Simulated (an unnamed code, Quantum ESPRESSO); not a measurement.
# BN (F-43m): converging a phonon run, part 4 of 4

Aim: how the phonons of BN (F-43m) move with one setting.

Quantum ESPRESSO 7.5; DFT PBE, scalar-relativistic, plane waves, PseudoDojo norm-conserving pseudopotentials.

So far. Step 11 (Zone-centre response, alpha_mix 0.7): The highest optical mode without the LO-TO term lies at 1029.3 cm⁻¹, +0.0 from the run before; 22 response iterations. Step 12 (Linear response at Γ, alpha_mix 0.9): The highest optical mode without the LO-TO term lies at 1029.3 cm⁻¹, +0.0 from the run before; 20 response iterations. The relaxed cell has a = 3.623 Å (conventional setting).

## Step 20: Ground state, conv_thr 1e-10 Ry

The input, scf.in:

```
&CONTROL
  calculation = 'scf'
  prefix      = 'x'
  outdir      = './tmp'
  pseudo_dir  = './pseudo'
  tprnfor     = .true.
  tstress     = .true.
/
&SYSTEM
  ibrav       = 2
  celldm(1)   = 6.8470987
  nat         = 2
  ntyp        = 2
  ecutwfc     = 84.0
  occupations = 'fixed'
  nbnd        = 6
/
&ELECTRONS
  conv_thr         = 1.0d-10
  mixing_beta      = 0.7
  electron_maxstep = 100
/
ATOMIC_SPECIES
 B      10.8100  B.upf
 N      14.0070  N.upf
ATOMIC_POSITIONS crystal
 B      0.000000000   0.000000000   0.000000000
 N      0.750000000   0.750000000   0.750000000
K_POINTS automatic
 12 12 12 0 0 0
```

Launch:

```
> OMP_NUM_THREADS=1 mpirun -n 2 pw.x -nk 2 -in scf.in > scf.out
```

Numbers of over 12 decimals in the logs are rounded to 6 here.

Log:

```text
[banners, grids, parts of the stress and lines that vanish by symmetry left out]
[banner, memory and clock lines left out]
Program PWSCF v.7.5

[...]
kinetic-energy cutoff     =      84.0000  Ry
     charge density cutoff     =     336.0000  Ry
     scf convergence threshold =      1.0E-10
[...]
Exchange-correlation= PBE
                           (   1   4   3   4   0   0   0)
[...]
24 Sym. Ops. (no inversion) found
[...]
number of k points=    72
[...]
c_bands:  1 eigenvalues not converged
     c_bands:  1 eigenvalues not converged
[...]
c_bands:  1 eigenvalues not converged
[...]
End of self-consistent calculation
[...]
highest occupied, lowest unoccupied level (ev):    11.0461   15.5714
!    total energy              =     -26.80561755 Ry
[...]
convergence has been achieved in  12 iterations
[...]
atom    1 type  1   force =     0.00000000    0.00000000    0.00000000
     atom    2 type  2   force =     0.00000000    0.00000000    0.00000000
     Total force =     0.000000     Total SCF correction =     0.000000
[...]
total   stress  (Ry/bohr**3)                   (kbar)     P=        0.23
[...]
XML data file, charge density, pseudopotentials, collected wavefunctions
```

## Step 21: Zone-centre response, conv_thr 1e-10 Ry

It starts from a fresh copy of the ground state of step 20.

The input, ph.in:

```
phonons
&INPUTPH
  prefix = 'x'
  outdir = './tmp'
  fildyn = 's.dyn'
  tr2_ph = 1.0d-18
  epsil  = .true.
/
0.000000000000 0.000000000000 0.000000000000
```

Launch:

```
> OMP_NUM_THREADS=1 mpirun -n 2 ph.x -nk 2 -in ph.in > ph.out
```

Log:

```text
[banners, grids, parts of the stress and lines that vanish by symmetry left out]
[banner, memory and clock lines left out]
Program PHONON v.7.5

[...]
Exchange-correlation= PBE
                           (   1   4   3   4   0   0   0)
[...]
kinetic-energy cut-off    =      84.0000  Ry
     charge density cut-off    =     336.0000  Ry
     convergence threshold     =      1.0E-18
[...]
Exchange-correlation= PBE
                           (   1   4   3   4   0   0   0)
[...]
q = (   0.0000000   0.0000000   0.0000000 )
     25 Sym.Ops. (with q -> -q+G )
     G cutoff =  399.0182  (   8363 G-vectors)     FFT grid: ( 30, 30, 30)
     number of k points=    72
[...]
Mode symmetry, T_d (-43m)  point group:
[...]
Dielectric constant
[...]
End of electric fields calculation
          Dielectric constant in cartesian axis
          (       4.550582881       0.000000000       0.000000000 )
[...]
Ey  (       -0.00000        1.91007       -0.00000 )
      Ez  (       -0.00000        0.00000        1.91007 )
           atom    2  N     Mean Z*:       -1.91007
      Ex  (       -1.91007       -0.00000       -0.00000 )
      Ey  (       -0.00000       -1.91007        0.00000 )
      Ez  (       -0.00000        0.00000       -1.91007 )
          Effective charges Sum: Mean:       -0.00000
[...]
Effective charges (d Force / dE) in cartesian axis with asr applied:
           atom    1  B     Mean Z*:        1.91007
[...]
atom    2  N     Mean Z*:       -1.91007
[...]
q = (    0.000000000   0.000000000   0.000000000 )
[...]
freq (    1) =       0.188751 [THz] =       6.296058 [cm-1]
     freq (    2) =       0.188751 [THz] =       6.296058 [cm-1]
     freq (    3) =       0.188751 [THz] =       6.296058 [cm-1]
     freq (    4) =      30.857878 [THz] =    1029.308006 [cm-1]
     freq (    5) =      30.857878 [THz] =    1029.308006 [cm-1]
     freq (    6) =      30.857878 [THz] =    1029.308006 [cm-1]
[...]
Mode symmetry, T_d (-43m)  point group:
     freq (   1-   3) =          6.3  [cm-1]   --> T_2  G_15 P_4   I+R
     freq (   4-   6) =       1029.3  [cm-1]   --> T_2  G_15 P_4   I+R
```

The highest optical mode without the LO-TO term lies at 1029.3 cm⁻¹, -0.0 from the run before; 22 response iterations.

## Step 22: Self-consistent run for the response, conv_thr 1e-12 Ry

scf.in: that of step 20 with these lines changed.

```diff
@@ -18,3 +18,3 @@
 &ELECTRONS
-  conv_thr         = 1.0d-10
+  conv_thr         = 1.0d-12
   mixing_beta      = 0.7
```

Launch:

```
> OMP_NUM_THREADS=1 mpirun -n 2 pw.x -nk 2 -in scf.in > scf.out
```

Log:

```text
[banners, grids, parts of the stress and lines that vanish by symmetry left out]
[banner, memory and clock lines left out]
Program PWSCF v.7.5

[...]
kinetic-energy cutoff     =      84.0000  Ry
     charge density cutoff     =     336.0000  Ry
     scf convergence threshold =      1.0E-12
[...]
Exchange-correlation= PBE
                           (   1   4   3   4   0   0   0)
[...]
24 Sym. Ops. (no inversion) found
[...]
number of k points=    72
[...]
c_bands:  1 eigenvalues not converged
     c_bands:  1 eigenvalues not converged
[...]
c_bands:  1 eigenvalues not converged
[...]
End of self-consistent calculation
[...]
highest occupied, lowest unoccupied level (ev):    11.0461   15.5714
!    total energy              =     -26.80561755 Ry
[...]
convergence has been achieved in  17 iterations
[...]
atom    1 type  1   force =     0.00000000    0.00000000    0.00000000
     atom    2 type  2   force =     0.00000000    0.00000000    0.00000000
     Total force =     0.000000     Total SCF correction =     0.000000
[...]
total   stress  (Ry/bohr**3)                   (kbar)     P=        0.21
[...]
XML data file, charge density, pseudopotentials, collected wavefunctions
```

## Step 23: Linear response at Γ, conv_thr 1e-12 Ry

It starts from a fresh copy of the ground state of step 22.

ph.in is that of step 21.

Launch:

```
> OMP_NUM_THREADS=1 mpirun -n 2 ph.x -nk 2 -in ph.in > ph.out
```

Log:

```text
[banners, grids, parts of the stress and lines that vanish by symmetry left out]
[banner, memory and clock lines left out]
Program PHONON v.7.5

[...]
Exchange-correlation= PBE
                           (   1   4   3   4   0   0   0)
[...]
kinetic-energy cut-off    =      84.0000  Ry
     charge density cut-off    =     336.0000  Ry
     convergence threshold     =      1.0E-18
[...]
Exchange-correlation= PBE
                           (   1   4   3   4   0   0   0)
[...]
q = (   0.0000000   0.0000000   0.0000000 )
     25 Sym.Ops. (with q -> -q+G )
     G cutoff =  399.0182  (   8363 G-vectors)     FFT grid: ( 30, 30, 30)
     number of k points=    72
[...]
Mode symmetry, T_d (-43m)  point group:
[...]
Dielectric constant
[...]
End of electric fields calculation
          Dielectric constant in cartesian axis
          (       4.550601735       0.000000000       0.000000000 )
[...]
Ey  (       -0.00000        1.91006        0.00000 )
      Ez  (       -0.00000        0.00000        1.91006 )
           atom    2  N     Mean Z*:       -1.91008
      Ex  (       -1.91008       -0.00000       -0.00000 )
      Ey  (       -0.00000       -1.91008       -0.00000 )
      Ez  (       -0.00000       -0.00000       -1.91008 )
          Effective charges Sum: Mean:       -0.00002
[...]
Effective charges (d Force / dE) in cartesian axis with asr applied:
           atom    1  B     Mean Z*:        1.91007
[...]
atom    2  N     Mean Z*:       -1.91007
[...]
q = (    0.000000000   0.000000000   0.000000000 )
[...]
freq (    1) =       0.041745 [THz] =       1.392475 [cm-1]
     freq (    2) =       0.041745 [THz] =       1.392475 [cm-1]
     freq (    3) =       0.041745 [THz] =       1.392475 [cm-1]
     freq (    4) =      30.857528 [THz] =    1029.296332 [cm-1]
     freq (    5) =      30.857528 [THz] =    1029.296332 [cm-1]
     freq (    6) =      30.857528 [THz] =    1029.296332 [cm-1]
[...]
Mode symmetry, T_d (-43m)  point group:
     freq (   1-   3) =          1.4  [cm-1]   --> T_2  G_15 P_4   I+R
     freq (   4-   6) =       1029.3  [cm-1]   --> T_2  G_15 P_4   I+R
```

The highest optical mode without the LO-TO term lies at 1029.3 cm⁻¹, -0.0 from the run before; 22 response iterations.

## Step 24: The series together: conv_thr

No sum rule. Series, by row:

```csv
conv_thr (Ry),mode 1 (cm⁻¹),mode 2 (cm⁻¹),mode 3 (cm⁻¹),mode 4 (cm⁻¹),mode 5 (cm⁻¹),mode 6 (cm⁻¹),mean ε∞,pressure (GPa)
1.00e-4,-87.43,-87.43,-87.43,1027,1027,1027,4.565,-0.57
1.00e-6,23.01,23.01,23.01,1029,1029,1029,4.55,0.06
1.00e-8,12.62,12.62,12.62,1029,1029,1029,4.551,0.03
1.00e-10,6.3,6.3,6.3,1029,1029,1029,4.551,0.02
1.00e-12,1.39,1.39,1.39,1029,1029,1029,4.551,0.02
```

Shifts of the modes along the series. Frequency less that of the tightest run, optical mode 1 against log10 conv_thr:

```csv
log10 conv_thr,"frequency less that of the tightest run, optical mode 1 (cm⁻¹)"
-12.00,0
-10.00,0.01
-8.00,0.04
-6.00,0.16
-4.00,-2.73
```

The optical modes lie up to 2.7 cm⁻¹ from the reference run of the series, and 0.01 cm⁻¹ in the run next to it. These are the frequencies of ph.x before the sum rule.

## Step 25: The same in the unnamed code

A second program on the same cell, potentials, cutoff and meshes tests the implementation of the phonon response, not its convergence. Its field response is summed in its own way. Its k mesh is centred on Γ.

This step: DFT PBE, scalar-relativistic, plane waves, PseudoDojo norm-conserving pseudopotentials (unnamed code).

The input, input.yaml:

```yaml
crystal:
  lattice:
    - [-1.8116642968, 0.0, 1.8116642968]
    - [0.0, 1.8116642968, 1.8116642968]
    - [-1.8116642968, 1.8116642968, 0.0]
  atoms:
    - { symbol: B, position: [0.0, 0.0, 0.0] }
    - { symbol: "N", position: [0.75, 0.75, 0.75] }
kpoints:
  mp_grid: { grid: [12, 12, 12] }
hamiltonian:
  xc: pbe
  pseudopotentials: { kind: nc, accuracy: standard }
scf:
  occupations: { method: fixed }
output:
  eigenvalues: true
basis:
  ecutwfc: 1142.878
phonons:
  method: dfpt
  dielectric: true
  rigid_motions: translations
```

Launch:

```
> dft run input.yaml --threads 2 --pin off --max-ram 4096MiB --backend cpu --events-out ev --progress --plain --runs-dir out
```

Log:

```text
Warning: basis.ecutwfc = 1142.878 eV is below the records' recommended 1142.878222 eV, and the density's cutoff is lower with it unless basis.ecutrho_ratio is high enough to keep the records' density cutoff: compare with a run at a higher cutoff
Engine: dft, x86_64-unknown-linux-gnu
Pseudopotentials: kind: nc
Pseudopotential: B, nc, valence charge 3, recommended cutoff 1034.032677 eV (normal), B.nc.paw (PseudoDojo's, or run here from an input of PseudoDojo's; its table is named by hamiltonian.pseudopotentials.accuracy)
Pseudopotential: N, nc, valence charge 5, recommended cutoff 1142.878222 eV (normal), N.nc.paw (PseudoDojo's, or run here from an input of PseudoDojo's; its table is named by hamiltonian.pseudopotentials.accuracy)
Functional definition: PBE
  parameter kappa = 0.804
  parameter beta = 0.066725
  exchange = pbe_x(kappa = kappa, mu = beta*pi^2/3)
  correlation = pbe_c(beta = beta)
Crystal: 2 atoms, lattice volume = 11.892 Å³
Basis set: ecut = 1142.878 eV, 1037 PW (Γ), exchange–correlation on 60×60×60 points (8 copies of the dense FFT grid, shifted against one another)
Bands: 8, of which v1, the nominal top of the filled ones, is band 4 counted from 1 (3 counted from 0)
Symmetry: 24 space group operations
k-points: 280 of 1728 (irreducible under 4 space group operations, time reversal used)
Non-local potential: B, projectors of the file, l = 0: 2, l = 1: 2
Non-local potential: N, projectors of the file, l = 0: 2, l = 1: 2
Initial density: superposition of atomic densities (chi_scale 0.1, normalization cell, long waves kept (reshape's long-wave potential 0.00 eV rms))
Initial wavefunctions: pseudopotential atomic-orbital guess
Functional: x = pbe(κ = 0.804, μ = 0.219515), c = pbe(β = 0.066725)
SCF iter   1: F=—  HF=-365.358620 eV  |F-HF|=—  |Δ(HF+E_count)|=         —  Δρ=1.48e-1  dr2=2.09e0  ethr=3.10e-3  ⟨swp⟩=5.2  Hψ=14559  notcnv=0  defer=485
preconditioner: auto → none  [insulator: Δε(μ)=5.776 eV  Ē_g=20.273 eV  n_scr=0 (ndim 8)  ℏωp=30.5 eV  f_vac=0.000  ε∞_Penn≈3.3]
SCF iter   2: F=—  HF=-364.760460 eV  |F-HF|=—  |Δ(HF+E_count)|=   5.98e-1  Δρ=6.02e-2  dr2=2.44e-1  ethr=3.10e-3  ⟨swp⟩=2.2  Hψ=6420  notcnv=0  defer=442
SCF iter   3: F=—  HF=-364.709609 eV  |F-HF|=—  |Δ(HF+E_count)|=   5.09e-2  Δρ=2.20e-2  dr2=3.60e-2  ethr=3.05e-3  ⟨swp⟩=2.5  Hψ=3087  notcnv=0  defer=524
SCF iter   4: F=—  HF=-364.705433 eV  |F-HF|=—  |Δ(HF+E_count)|=   4.18e-3  Δρ=2.75e-3  dr2=3.35e-4  ethr=4.50e-4  ⟨swp⟩=3.4  Hψ=4064  notcnv=0  defer=539
SCF iter   5: F=—  HF=-364.705578 eV  |F-HF|=—  |Δ(HF+E_count)|=   1.45e-4  Δρ=2.49e-4  dr2=3.89e-6  ethr=4.19e-6  ⟨swp⟩=3.0  Hψ=3929  notcnv=0  defer=543
SCF iter   6: F=—  HF=-364.705578 eV  |F-HF|=—  |Δ(HF+E_count)|=   2.07e-7  Δρ=2.32e-5  dr2=1.38e-8  ethr=4.87e-8  ⟨swp⟩=2.4  Hψ=3420  notcnv=0  defer=84
SCF iter   7: F=—  HF=-364.705578 eV  |F-HF|=—  |Δ(HF+E_count)|=   1.04e-7  Δρ=2.88e-6  dr2=7.16e-10  ethr=1.72e-10  ⟨swp⟩=2.2  Hψ=3225  notcnv=0  defer=6
SCF iter   8: F=-364.705578 eV  HF=-364.705578 eV  |F-HF|=2.27e-12  |Δ(HF+E_count)|=  1.84e-10  Δρ=2.35e-7  dr2=4.60e-12  ethr=1.25e-12  ⟨swp⟩=7.8  Hψ=12826  notcnv=0
SCF 1 converged in 8 iterations: F = -364.705578 eV  dr2 = 4.60e-12
NSCF: frozen V_eff on 2 k-points
DFPT response loops at Γ: preconditioner auto → none (the input reference at scf.mixing.eps_inf says where Resta's filter doesn't serve); β = 0.50; Broyden in place of MSR1
SCF converged after 8 iterations
Free energy (F): -364.705578 eV
Harris-Foulkes:  -364.705578 eV  (|F-HF|=2.27e-12)
Internal energy: -364.705578 eV  (E = F + TS)
E sigma→0 (E₀):  -364.705578 eV
Fermi energy:    11.046545 eV
--- Per-component energies (eV) ---
  E_band       = 25.719063
  E_kinetic    = 255.608564
  E_local      = -163.908822  (includes V_loc(G=0)·N_el)
  E_nonlocal   = -28.952764
  E_hartree    = 48.937484
  E_xc         = -118.829176
  E_vxc        = -134.902859  (∫ρ·V_xc dr)
  E_ewald      = -357.560866
  E_smearing   = -0.000000  (= −TS)
  E_closure    = 0.000000  (closes the sum)
  Σ components = -364.705578   (vs F -364.705578, Δ=0.00e0)
--- Band table (eV; the first three rows and the last of 280) ---
  k-point 0: bands = ["-9.0861", "11.0465", "11.0465", "11.0465", "19.8898", "19.8898", "19.8898", "21.3001"]
  k-point 1: bands = ["-8.9181", "10.1419", "10.8673", "10.8673", "20.0848", "20.1606", "20.1606", "21.8683"]
  k-point 2: bands = ["-8.4202", "8.0571", "10.4305", "10.4305", "20.3812", "20.7911", "20.7911", "23.1972"]
  k-point 279: bands = ["-3.5389", "2.1838", "6.1725", "6.1725", "15.5718", "20.3464", "28.8462", "28.8462"]
--- Phonons (Γ-DFPT): 2 representative perturbations + reference, on 280 of 1728 k-points (Σ response iterations 6) ---
  k mesh reduced under 4 symmetry operations, with k and −k counted as one. Each operation leaves every solved perturbation unchanged. A smaller set is not considered because the run solves the response to a homogeneous field
  ASR residual: 1.948e-4 → 0.000e0 eV/Å²; symmetrization residual: 7.845e-7 eV/Å²
  ASR residual per site (eV/Å²): 4.65e-6 1.95e-4
  Γ frequencies (cm⁻¹): 0.00 0.00 0.00 1029.29 1029.29 1029.29
  ε∞ (high-frequency dielectric tensor):
        4.550081     0.000000     0.000000
        0.000000     4.550081     0.000000
        0.000000    -0.000000     4.550081
  ε⁰ (static dielectric tensor: ions relaxed, cell fixed):
        6.885483     0.000000     0.000000
        0.000000     6.885483    -0.000000
        0.000000    -0.000000     6.885483
  ε⁰ − ε∞ (ionic part):
        2.335402    -0.000000     0.000000
       -0.000000     2.335402    -0.000000
        0.000000    -0.000000     2.335402
  softest optical mode at Γ: 1029.29 cm⁻¹; the repairs (sum rule, projections) moved no ω² at Γ by more than (1.98 cm⁻¹)²
  Born effective charges Z* (e; rows j = field, columns β = displacement):
    site 0:
         1.91008    0.00000    0.00000
        -0.00000    1.91008    0.00000
        -0.00000    0.00000    1.91008
    site 1:
        -1.91008   -0.00000   -0.00000
         0.00000   -1.91008   -0.00000
         0.00000   -0.00000   -1.91008
  Z* charge neutrality: 1.571e-6 e pre-enforcement
  k-mesh period / interband length: 30.7 Å / 1.29 Å = 23.78 at k = (0.0000, 0.0000, 0.0000), direct gap 8.843 eV — 14 or more, which is no proof of convergence
  optical modes at Γ without the LO–TO term, one row a degenerate level:
      ω (cm⁻¹)  modes    IR ((D/Å)²/amu)
       1029.29      3            41.3871
  optical modes at Γ + LO–TO along q̂ = [1.0000, 0.0000, 0.0000]:
      ω (cm⁻¹)  modes    IR ((D/Å)²/amu)
       1029.29      2            27.5914
       1266.18      1            13.7957
  optical modes at Γ + LO–TO along q̂ = [0.0000, 1.0000, 0.0000]:
      ω (cm⁻¹)  modes    IR ((D/Å)²/amu)
       1029.29      2            27.5914
       1266.18      1            13.7957
  optical modes at Γ + LO–TO along q̂ = [0.0000, 0.0000, 1.0000]:
      ω (cm⁻¹)  modes    IR ((D/Å)²/amu)
       1029.29      2            27.5914
       1266.18      1            13.7957
```

It took 18 s on 2 threads; peak memory 0.68 GiB.

Numbers from this step:

```yaml
sum_rule_residual_before_enforcement: 1.95e-4 eV/Å²
miss_of_the_charge_sum_rule: 1.57e-6 e
mean_high_frequency_dielectric_constant: 4.550
```

Transverse modes. Lines of the infrared spectrum (strongest = 100):

```csv
position (cm⁻¹),label,"IR intensity ((D/Å)²/amu), degenerate modes summed, relative"
1029,T2,100
```

## Step 26: The two compared: QE PseudoDojo and the unnamed code, PseudoDojo

Worked out from the results:

```yaml
root_mean_square_difference: 0.01 cm⁻¹
largest_difference: 0.01 cm⁻¹
```

Frequencies side by side, by row:

```csv
q (reciprocal lattice),mode,QE PseudoDojo (cm⁻¹),"unnamed code, PseudoDojo (cm⁻¹)"
0 0 0,1,0,0
0 0 0,2,0,0
0 0 0,3,0,0
0 0 0,4,1029,1029
0 0 0,5,1029,1029
0 0 0,6,1029,1029
```

The two runs side by side. Further quantities:

```csv
quantity,QE PseudoDojo,"unnamed code, PseudoDojo"
mean ε∞,4.551,4.55
"largest Born charge in size (e; the first before, the second after the charge sum rule)",1.91,1.91
summed IR intensity ((D/Å)²/amu),41.39,41.39
```

At the zone centre the largest difference (acoustic modes at Γ apart) is 9.7e-4 % of the highest mode.

## Step 27: Summary of results

| Quantity | Value |
| --- | --- |
| space group after relaxation | F-43m |
| volume per atom | 5.95 Å³ |
| gap on the k-mesh | 4.53 eV |
| highest optical zone-centre mode (no LO-TO term) | 1029 cm⁻¹ |
| highest mode moved by the LO-TO term | 1266 cm⁻¹ |
| mean high-frequency dielectric constant | 4.55 |
| largest Born charge in size (third of the trace) | 1.91 e |
| mean static dielectric constant | 6.89 |
| imaginary optical modes at the zone centre (no q mesh in this session) | none |
| shift between the two tightest values of conv_thr | 0.0100 cm⁻¹ |
| largest difference from the unnamed code, PseudoDojo | 0.01 cm⁻¹ |

The step to the tightest conv_thr moves no mode (acoustic ones at Γ apart) by more than 0.05 cm⁻¹, and from conv_thr 1e-6 on these modes hold within 1 cm⁻¹ of the tightest run. Over the series in conv_thr the highest listed mode runs from 1026.6 to 1029.5 cm⁻¹. Over the series in alpha_mix the highest listed mode runs from 1029.3 to 1029.3 cm⁻¹. At the PBE level the optical modes of BN (F-43m) at the zone centre (no LO-TO term) lie at 1029 cm⁻¹. Along the directions run, the highest mode that the macroscopic field moves lies at 1266 cm⁻¹. Lattice motion raises the mean dielectric constant from 4.551 to 6.886. The Lyddane-Sachs-Teller relation holds: (ωLO/ωTO)² is 1.51 and ε₀/ε∞ is 1.51. QE PseudoDojo and the unnamed code, PseudoDojo agree to 0.01 cm⁻¹ (9.7e-4 % of the highest mode compared) on all solved modes but the acoustic ones at Γ, without the LO-TO term. These are harmonic frequencies at zero temperature: anharmonic shifts and linewidths and thermal expansion are left out. The structure comes from a database and need not be the phase that is stable at ambient conditions.

Computed beside measured:

| quantity | measured | PBE PseudoDojo norm-conserving, Quantum ESPRESSO | PBE PseudoDojo norm-conserving |
| --- | --- | --- | --- |
| lattice constant a (Å) | 3.6152 | 3.623 (+0.2 %) | - |
| Raman mode, TO mode at zone centre (cm⁻¹) | 1053.93 | 1029 (-2.3 %) | 1029 (-2.3 %) |

Measured values from arxiv:cond-mat/0702656 (2007).

Verdict: The lattice constant a is off by +0.2 %: good agreement. The Raman mode is off by -2.3 % at PBE PseudoDojo norm-conserving, Quantum ESPRESSO: good agreement. The grades are ours: good and fair within 0.7 and 1.5 % for the lattice constant a and 3 and 7 % for the Raman mode. For lattice constants and Raman mode the calculation has a static lattice, without zero-point motion or thermal expansion (measured at up to 300 K).

[Host names and launcher messages were left out of these logs when they were recorded.]

[Logs are printed without paths, hosts, clocks, repeated set-up lines and the standing remarks that a program may print on its own settings, such as how far it seeks lower states.]

[Hosts, paths, dates, database ids (printed as entryN), source tags and the programs' standing remarks are cut or masked in the printed files.]
